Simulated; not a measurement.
# Polymorphs of HfO2 told apart by optics

Method, alike for all: unnamed code, r2SCAN, independent particles, without spin-orbit coupling, line width 0.1 eV (Gaussian).

Structure 1:

The structure is cubic, space group Fm-3m (No. 225). Conventional cell: a = 5.115 Å, b = 5.115 Å, c = 5.115 Å, α = 90.00°, β = 90.00°, γ = 90.00°. Hf on site a has 8 O at 2.21 Å as nearest neighbours. Around O on site c lie 4 Hf at 2.21 Å.

Structure 2:

Symmetry: Pca2_1, No. 29, orthorhombic system. Conventional cell: a = 5.219 Å, b = 5.005 Å, c = 5.033 Å, α = 90.00°, β = 90.00°, γ = 90.00°. Hf on site a has 7 O at 2.02 to 2.23 Å as nearest neighbours. Around O on site a lie 3 Hf at 2.02 to 2.13 Å. O on site a has 4 Hf at 2.11 to 2.23 Å as nearest neighbours.

Spectrum A:

| E (eV) | Im ε |
| --- | --- |
| 0.00 | 0.00 |
| 0.50 | 0.00 |
| 1.00 | 0.00 |
| 1.50 | 0.00 |
| 2.00 | 0.00 |
| 2.50 | 0.00 |
| 3.00 | 0.00 |
| 3.50 | 0.00 |
| 4.00 | 0.00 |
| 4.50 | 0.00 |
| 5.00 | 0.00 |
| 5.50 | 0.32 |
| 6.00 | 3.29 |
| 6.50 | 3.60 |
| 7.00 | 4.75 |
| 7.50 | 4.76 |
| 8.00 | 5.72 |

Spectrum B:

E (eV), Im ε and a bar:
```
     0.00       0.00 
     0.25       0.00 
     0.50       0.00 
     0.75       0.00 
     1.00       0.00 
     1.25       0.00 
     1.50       0.00 
     1.75       0.00 
     2.00       0.00 
     2.25       0.00 
     2.50       0.00 
     2.75       0.00 
     3.00       0.00 
     3.25       0.00 
     3.50       0.00 
     3.75       0.00 
     4.00       0.00 
     4.25       0.00 
     4.50       0.00 
     4.75       0.02 
     5.00       0.71 ###
     5.25       2.28 #########
     5.50       3.44 #############
     5.75       3.98 ###############
     6.00       2.91 ###########
     6.25       3.15 ############
     6.50       3.09 ############
     6.75       3.64 ##############
     7.00       4.88 ##################
     7.25       5.20 ####################
     7.50       5.32 ####################
     7.75       5.80 ######################
     8.00       7.92 ##############################
```

Q: Which spectrum belongs to which structure?

A: B is structure 1 (Fm-3m, 11.2 Å³ an atom): least direct gap 4.21 eV, ε∞ = 4.98 along the first axis, strongest peak along the first axis at 9.67 eV. A is structure 2 (Pca2_1, 11.0 Å³ an atom): least direct gap 5.21 eV, ε∞ = 4.69 along the first axis, strongest peak along the first axis at 9.99 eV.

Wall times in the study that this comes from, which may hold more runs than are used here (HfO2), on shared hosts:

| run | level | atoms | k-mesh | cutoff | dense mesh | hardware | wall time |
| --- | --- | --- | --- | --- | --- | --- | --- |
| SCF and bands | PBE | 3 | 8×8×8 | 420 eV | – | 4 threads of Arm Neoverse V1 | 0.88 s |
| SCF and optical response | r2SCAN | 3 | 8×8×8 | 500 eV | 10×10×10 | 4 threads of Arm Neoverse V1 | 16 s |
| SCF and bands | PBE | 12 | 5×5×5 | 420 eV | – | 4 threads of Intel Xeon Platinum 8375C at 2.90GHz (Ice Lake) | 14 s |
| SCF and optical response | r2SCAN | 12 | 5×5×5 | 500 eV | 4×4×4 | 4 threads of Intel Xeon Platinum 8375C at 2.90GHz (Ice Lake) | 2.3 min |

[Logs are printed without paths, hosts, clocks, repeated set-up lines and the standing remarks that a program may print on its own settings, such as how far it seeks lower states.]
